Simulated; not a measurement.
## K2PtBr4 (P4/mmm):Br_i (12-fold void), thermodynamic levels from a 28-atom cell

Aim: at which Fermi levels does Br_i (12-fold void) in K2PtBr4 (P4/mmm) change its charge? The model is a cell of 28 host atoms with 1 Br put in.

Main program and level: unnamed code; place-levels on PBEsol runs: charge-transition levels and formation energies with image-charge correction and potential alignment at the atomic sites.

This is a report of a sequence of runs, with most program output left out.

## Step 1: Starting point

The cell holds 29 atoms: 8 K, 4 Pt and 17 Br. Its edges and angles: a = 10.340 Å, b = 10.340 Å, c = 8.671 Å, α = 90.0°, β = 90.0°, γ = 90.0°. It derives from K2PtBr4 (space group P4/mmm). Nearest the centre at fractional (0.500, 0.000, 0.250): Br29 at 0.00 Å, Br12 at 3.49 Å, Br23 at 3.49 Å, Br9 at 3.49 Å, Br26 at 3.49 Å, Br28 at 3.49 Å, Br14 at 3.49 Å, Br8 at 3.49 Å.

Structure file:

```xyz
29
Lattice="7.3117 7.3117 0.0000 -7.3117 7.3117 0.0000 0.0000 0.0000 8.6707" Properties=species:S:1:pos:R:3 pbc="T T T"
K     0.0000    3.6558    2.1677
K     0.0000   10.9675    2.1677
K    -3.6558    7.3117    2.1677
K     3.6558    7.3117    2.1677
Pt    0.0000    0.0000    0.0000
Pt    0.0000    7.3117    0.0000
Br   -1.7199    5.5918    0.0000
Br    5.5918    5.5918    0.0000
Br    1.7199    1.7199    0.0000
Br    1.7199    9.0316    0.0000
Br   -1.7199    1.7199    0.0000
Br   -1.7199    9.0316    0.0000
Br   -5.5918    5.5918    0.0000
Br    1.7199    5.5918    0.0000
K     0.0000    3.6558    6.5030
K     0.0000   10.9675    6.5030
K    -3.6558    7.3117    6.5030
K     3.6558    7.3117    6.5030
Pt    0.0000    0.0000    4.3354
Pt    0.0000    7.3117    4.3354
Br   -1.7199    5.5918    4.3354
Br    5.5918    5.5918    4.3354
Br    1.7199    1.7199    4.3354
Br    1.7199    9.0316    4.3354
Br   -1.7199    1.7199    4.3354
Br   -1.7199    9.0316    4.3354
Br   -5.5918    5.5918    4.3354
Br    1.7199    5.5918    4.3354
Br    3.6558    3.6558    2.1677
```

Known beforehand: the electronic dielectric constant, (3.38, 3.38, 2.68), and the static one, (6.48, 6.48, 4.79), computed on the host (DFPT, PBEsol).

The cell's shortest repeat is 8.7 Å.

## Step 2: The runs of each charge state

A transition level is the Fermi level at which two charge states cost the same, so each charge needs its own total energy, at its own relaxed structure.

Random displacements of about 0.03 Å break the site symmetry at the start, so that the relaxation can reach a distorted minimum if there is one. Forces are taken at one point at (¼, ¼, ¼). The cell holds 1 electron more than the neutral one, with a uniform background that keeps it neutral on the whole.

One of the inputs; charge, spin and start change from state to state.

qm1.relax/input.yaml

```yaml
crystal:
  lattice:
    - [7.3116973, 7.3116973, 0.0]
    - [-7.3116973, 7.3116973, 0.0]
    - [0.0, 0.0, 4.33536309]
  atoms:
    - { symbol: K, position: [0.25, 0.25, 0.5] }
    - { symbol: K, position: [0.75, 0.75, 0.5] }
    - { symbol: K, position: [0.25, 0.75, 0.5] }
    - { symbol: K, position: [0.75, 0.25, 0.5] }
    - { symbol: Pt, position: [0.0, 0.0, 0.0] }
    - { symbol: Pt, position: [0.5, 0.5, 0.0] }
    - { symbol: Br, position: [0.26476828, 0.5, 0.0] }
    - { symbol: Br, position: [0.76476828, 0.0, 0.0] }
    - { symbol: Br, position: [0.23523172, 0.0, 0.0] }
    - { symbol: Br, position: [0.73523172, 0.5, 0.0] }
    - { symbol: Br, position: [0.0, 0.23523172, 0.0] }
    - { symbol: Br, position: [0.5, 0.73523172, 0.0] }
    - { symbol: Br, position: [0.0, 0.76476828, 0.0] }
    - { symbol: Br, position: [0.5, 0.26476828, 0.0] }
  supercell: [1, 1, 2]
  defects: [{ interstitial: { symbol: Br, position: [0.5, 0.0, 0.25] } }]
total_charge: -1
basis:
  ecutwfc: 420
  xc_grid: 2
hamiltonian:
  xc: pbesol
kpoints:
  mp_grid: { grid: [1, 1, 1], shift: [0.25, 0.25, 0.25] }
scf:
  occupations: { method: fixed }
  max_iter: 60
output:
  forces: true
  charged_corrections: { epsilon: [3.38, 3.38, 2.68], static_epsilon: [6.48, 6.48, 4.79] }
relax:
  f_tol: 0.01
  max_steps: 80
  random_displacement: { amplitude: 0.03, seed: 8078 }
checkpoint:
  write: "../qm1.relax.run"
  compress: false
  write_wavefunctions: true
  write_every: 100000
```

On the command line:

```sh
dft run input.yaml --threads 2 --pin off --max-ram 3768MiB --backend cpu --events-out ev --progress --plain --runs-dir out
```

Defect states can disperse in a cell of this size, so the energy is taken again at a 2×2×2 shifted mesh, on the relaxed structure.

The run of this state that the levels use, under PBEsol:

qm1.point/input.yaml

```yaml
crystal:
  checkpoint: "../qm1.relax.run"
  host: checkpoint
total_charge: -1
basis:
  ecutwfc: 420
  xc_grid: 2
hamiltonian:
  xc: pbesol
kpoints:
  mp_grid: { grid: [2, 2, 2], shift: [0.5, 0.5, 0.5] }
scf:
  occupations: { method: fermi_dirac, width: 0.01 }
  max_iter: 60
output:
  forces: true
  eigenvalues: true
  charged_corrections:
    epsilon: [3.38, 3.38, 2.68]
    static_epsilon: [6.48, 6.48, 4.79]
    defect_position: [0.5, 0.0, 0.25]
  eigenstates: { localisation: true }
  populations: true
  band_densities: [{ bands: [v1, v1] }, { bands: [c1, c1] }]
  write_density: true
  write_potential: true
  volumetric_format: npy
checkpoint:
  read: "../qm1.relax.run"
  write: "../qm1.point.run"
  compress: false
  write_wavefunctions: false
  write_every: 100000
```

Relaxations under PBEsol at one point at (¼, ¼, ¼); times on 2 threads of Arm Neoverse V1, shared host:

| charge | moment (μB) | occupations | outcome | steps | largest displacement against the far atoms (Å) | time |
| --- | --- | --- | --- | --- | --- | --- |
| −1 | 0 | fixed | converged | 6 | 0.34 | 67 s |
| 0 | 1 | fixed | not converged | 1 | - | 2.5 min |
| 0 | 1 | fermi-dirac | converged | 9 | 0.26 | 7.6 min |
| +1 | 0 | fixed | not converged | - | - | 45 s |
| +1 | 0 | fermi-dirac | converged | 6 | 0.22 | 2.2 min |

Single points under PBEsol at a 2×2×2 shifted mesh; times on 2 threads of Arm Neoverse V1, shared host:

```csv
charge,moment (μB),occupations,outcome,time
−1,0,fermi-dirac,converged,82 s
0,1,fermi-dirac,converged,4.5 min
+1,0,fermi-dirac,converged,1.8 min
```

Distances (Å) from Br29 to the nearest atoms after relaxation with PBEsol:

```
charge  moment (μB)      1.      2.      3.      4.       5.       6.
    −1            0  K 3.31  K 3.32  K 3.35  K 3.35  Br 3.56  Br 3.56
     0            1  K 3.39  K 3.39  K 3.44  K 3.44  Br 3.55  Br 3.55
    +1            0  K 3.47  K 3.48  K 3.48  K 3.48  Br 3.53  Br 3.53
```

## Step 3: Levels against the band edges, PBEsol

A charged cell interacts with its images and the background, and its potential has another zero than the host's. place-levels removes the first by a point-charge model, screened by the static dielectric constant since the ions have relaxed around the charge, and the second by comparing potentials at atoms far from the defect.

The host is a run of the defect-free crystal in the same cutoffs, grids and k-points, so that basis and sampling errors cancel in part in the differences. The host is run in a cell of 14 atoms on a matching mesh. Its band edges are searched through the zone by a band path, so the gap is smaller than, or equal to, that on the mesh. Chemical potentials are energies per atom of Br (solid Br2 (Cmce)), run with the same functional and cutoff.

levels.point.yaml

```yaml
host:
  run: host.point.run
states: [qm1.point.run, q0_M1.point.run, qp1.point.run]
geometry_from:
  qm1.point.run: qm1.relax.run
  q0_M1.point.run: q0_M1.relax_smeared.run
  qp1.point.run: qp1.relax_smeared.run
  host.point.run: host.relax.run
chemical_potentials:
  Br:
    energy: -2736.47272
    dataset: "<sha256 of the dataset>"
```

On the command line:

```sh
dft place-levels levels.point.yaml -- --threads 2 --pin off --max-ram 3768MiB
```

Wall time 0.19 s (2 threads of Arm Neoverse V1, shared host).

Levels between the charges placed, in eV above the valence top:

```
        gap (eV)  (+1/0)  (0/−1)
PBEsol      1.43    0.00    0.27
```

Corrections by state:

| charge | moment (μB) | image terms and alignment (eV) | band filling (eV) | ε used | over the lowest of its charge, as the program ranks them, band filling apart (eV) |
| --- | --- | --- | --- | --- | --- |
| +1 | 0.0 | 0.379 | -0.343 | principal values (4.79, 6.48, 6.48) | 0.000 |
| 0 | 1.0 | 0.000 | - | - | 0.000 |
| −1 | 0.0 | 0.019 | - | principal values (4.79, 6.48, 6.48) | 0.000 |

From the program's caveats on the states, each cut to its opening words:

- charge +1, −1: how wide its charge is, is not read beside other atoms or cores, and a band state would take no correction
- charge +1: a band-filling correction moves a carrier to the host's band edge, which changes its energy by -0.343 eV
- charge +1, 0 (1 μB), −1: its alignment with the host at atomic sites is doubtful: the cell is too small to show whether the defect's potential has decayed: take a larger one

Chemical potentials of the elements' reference phases, run alike. Formation energies (elemental references), with the Fermi level at the valence top and at the conduction bottom (gap 1.43 eV):

| charge | at valence top (eV) | at conduction bottom (eV) | correction included (eV) |
| --- | --- | --- | --- |
| +1 | 0.43 | 1.86 | 0.04 |
| 0 | 0.43 | 0.43 | 0.00 |
| −1 | 0.70 | -0.74 | 0.02 |

```json
{"Fermi level (eV)": "0.00", "lowest formation energy (eV)": "0.43"}
{"Fermi level (eV)": "0.13", "lowest formation energy (eV)": "0.43"}
{"Fermi level (eV)": "0.26", "lowest formation energy (eV)": "0.43"}
{"Fermi level (eV)": "0.39", "lowest formation energy (eV)": "0.31"}
{"Fermi level (eV)": "0.52", "lowest formation energy (eV)": "0.18"}
{"Fermi level (eV)": "0.65", "lowest formation energy (eV)": "0.05"}
{"Fermi level (eV)": "0.78", "lowest formation energy (eV)": "-0.08"}
{"Fermi level (eV)": "0.91", "lowest formation energy (eV)": "-0.21"}
{"Fermi level (eV)": "1.04", "lowest formation energy (eV)": "-0.34"}
{"Fermi level (eV)": "1.17", "lowest formation energy (eV)": "-0.47"}
{"Fermi level (eV)": "1.30", "lowest formation energy (eV)": "-0.60"}
{"Fermi level (eV)": "1.43", "lowest formation energy (eV)": "-0.74"}
```

The lowest state changes at 0.00 eV (+1/0) and 0.27 eV (0/−1) above the valence top. The formation energy turns negative for some Fermi levels (elemental references), which would push the Fermi level away from there.

## Step 4: What a wrong or other choice does

In this try the input is made faulty on purpose, to show what that does.

Another version of the file is tried.

levels.try0.yaml is levels.point.yaml with these lines changed:

```diff
-  run: host.point.run
+  run: qm1.point.run
```

On the command line:

```sh
dft place-levels levels.try0.yaml -- --threads 2 --pin off --max-ram 3768MiB
```

Elapsed: 0.01 s, on 2 threads of Arm Neoverse V1, shared host.

The change: a defect cell named as host.

No levels were formed: the file was rejected.

## Step 5: A changed set-up

The levels are placed again with one choice changed, to see how much they rest on it.

levels.try1.yaml is levels.point.yaml with these lines changed:

```diff
+epsilon: [3.38, 3.38, 2.68]
+static_epsilon: [3.38, 3.38, 2.68]
```

On the command line:

```sh
dft place-levels levels.try1.yaml -- --threads 2 --pin off --max-ram 3768MiB
```

Run time: 0.18 s. Hardware: 2 threads of Arm Neoverse V1, shared host.

The change: the electronic dielectric constant for relaxed ions.

Levels in eV above the valence top; the changed ones are not the defect's:

```
           gap (eV)  (+1/0)  (0/−1)
  changed      1.43    0.00    0.48
as set up      1.43    0.00    0.27
```

The largest shift is 0.20 eV, band-filling terms included.

## Step 6: Results

| Quantity | Value |
| --- | --- |
| gap of the host | 1.43 eV (PBEsol) |
| level (plus 1/0) | 0.00 eV above the valence top (-0.34 eV above the valence top without the band-filling term) |
| level (0/minus 1) | 0.27 eV above the valence top |
| lowest of the charges placed, just above the valence top (0.02 eV) | 0 |
| lowest of the charges placed, just below the conduction bottom (0.02 eV) | −1 |
| lowest formation energy at mid-gap of the charges run, elemental references | -0.02 eV |

In words: Of the charges placed (−1, 0 and +1), the lowest changes at 0.27 eV (0/−1) above the valence top, in a gap of 1.43 eV. Charges below −1 were not placed, so these runs say nothing of levels that involve them. States placed: +1 at 0 μB; 0 at 1 μB; −1 at 0 μB. Other spin states or structures, where not listed, weren't placed. The program finds carriers beyond a band edge of the host and adds a band-filling term at charge +1 (-0.34 eV); steps to such a charge show no bound level, and a defect level inside a band would be read the same way. The program doubts the alignment of potentials for at least one state, a sign that the cell is small. Keep in mind: the images are only 8.7 Å apart; PBEsol makes the gap too small and tends to spread out bound carriers; spin–orbit coupling, which can matter with heavy atoms, is left out.

[Logs are printed without paths, hosts, clocks, repeated set-up lines and the standing remarks that a program may print on its own settings, such as how far it seeks lower states.]

[Hosts, paths, dates, database ids (printed as entryN), source tags and the programs' standing remarks are cut or masked in the printed files.]

[Where a table of states has a column of steps, it counts the stored structures, which are thinned; the runs took as many ionic steps or more.]

[A defect's name tells the site on which it was built; relaxed atoms can leave that site.]

[For some hosts the program warned that the k-mesh of the response run may be too coarse for force constants and the static dielectric constant; such warnings are not shown here.]
